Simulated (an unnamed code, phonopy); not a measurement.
```
! title: BeS (F-43m): a volume series of phonon spectra
! method: DFT LDA, scalar-relativistic, plane waves, PAW
! program: the unnamed code and phonopy 4.10.0
! settings of one run: cutoff 420 eV, 8×8×8 k-mesh, fixed occupations, 4×4×4 q-mesh
! cost: 14 runs, 1.8 min in all on 4 threads of Arm Neoverse V2, shared host (the runs of this entry)
! notes: The database entry behind the starting cell differs from later determinations by our own check (0.1 to 0.3 % short, probably kX units). The program’s warnings: phonon interpolation lacks quadrupole term.
! volume expansion coefficient at 300 K: 17.74 1e-6/K
! isothermal bulk modulus at 300 K: 98.21 GPa
! C_P at 300 K: 17.99 J/mol-atom/K
! Grüneisen parameter at 300 K: 0.818
! mean mode Grüneisen parameter at 300 K: 0.797
CELL_PARAMETERS angstrom
0.00000 2.39820 2.39820
2.39820 0.00000 2.39820
2.39820 2.39820 0.00000
ATOMIC_POSITIONS crystal
Be 0.00000 0.00000 0.00000
S 0.25000 0.25000 0.25000
```

[Logs are printed without paths, hosts, clocks, repeated set-up lines and the standing remarks that a program may print on its own settings, such as how far it seeks lower states.]

[Hosts, paths, dates, database ids (printed as entryN), source tags and the programs' standing remarks are cut or masked in the printed files.]

[A step with changed settings may run another functional than the one named; its input shows which.]
